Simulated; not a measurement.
# TiSi2 (Zhiqinite, Fddd): optical mode 1 B3u against strain, fitted and tested on a withheld row

The database entry behind the starting cell is an old determination (1939), so it need not match the best structure at ambient conditions.

System: TiSi2 (Zhiqinite, Fddd), 4 Si and 2 Ti in the cell. From the study “TiSi2 (Zhiqinite, Fddd): modes against uniaxial strain along c”.

Method: DFT PBEsol, scalar-relativistic, plane waves, PAW; PAW set soft_1. Settings shared by all rows: cutoff 420 eV. These are harmonic frequencies at zero temperature: anharmonic shifts, linewidths and thermal expansion are left out. The PAW files were made for PBE; the program adapts parts of them to the functional of the run, but their partial waves stay those of PBE, an approximation that was not tested in this session. Only the zone centre was solved, so an instability at another wavevector cannot show here.

Optical modes are counted from below at rest and tracked from member to member by their patterns, and modes that stay within 0.3 cm⁻¹ of each other stand once; labels, where given, are those at rest; the 10 lowest of 15 levels; the edges not held and the atoms are relaxed in each cell; all runs use 12×12×12 k points and Methfessel-Paxton smearing of 0.2 eV.

Computed values, one withheld:

```
strain (%)  optical mode 1 B3u (cm⁻¹)
        -4                     183.27
        -3                          ?
        -2                     188.12
        -1                     189.16
         0                     189.28
         1                     188.56
         2                     187.08
         3                     184.92
         4                     182.08
```

**Question.** Choose a law, fit it, and give the withheld optical mode 1 B3u (strain = -3 %).

**Law.** A mode that keeps its pattern shifts smoothly with strain, linearly at first; a cubic holds the slope and its change. In symbols, ω = c0 + c1 x + c2 x² + c3 x³, x in %, with optical mode 1 B3u in cm⁻¹.

**Fit.** Least squares on 8 rows gives c0 = 189.266, c1 = -0.29955, c2 = -0.41211 and c3 = 0.0094498.

```
strain (%)  computed      fit  computed − fit
        -4    183.27  183.266           0.004
        -2    188.12  188.141          -0.021
        -1    189.16  189.144           0.016
         0    189.28  189.266           0.014
         1    188.56  188.564          -0.004
         2    187.08  187.094          -0.014
         3    184.92  184.914           0.006
         4    182.08  182.079           0.001
```

At zero strain the mode shifts by -0.3 cm⁻¹, or -0.158 %, for each percent of strain.

**Prediction.** At strain = -3 % the law predicts 186.201 cm⁻¹. The computed value is 186.17 cm⁻¹, 0.031 below the prediction (under 0.1 % of it). The row lies between fitted rows, so this is an interpolation. The miss is 2.5 times the rms residual of the fit, 0.012.

Measured cost of this study's runs, whether or not they are used above (PBEsol, TiSi2, 6 atoms, cutoff 420 eV), all on 4 threads of Arm Neoverse V1, shared host:

| run | k-mesh | runs | wall time |
| --- | --- | --- | --- |
| cell relaxation | 10×10×10 | 1 | 43 s |
| cell relaxation | 12×12×12 | 9 | 48 to 60 s each |
| DFPT phonons | 12×12×12 | 9 | 3.1 to 3.6 min each |

[Logs are printed without paths, hosts, clocks, repeated set-up lines and the standing remarks that a program may print on its own settings, such as how far it seeks lower states.]

[Hosts, paths, dates, database ids (printed as entryN), source tags and the programs' standing remarks are cut or masked in the printed files.]
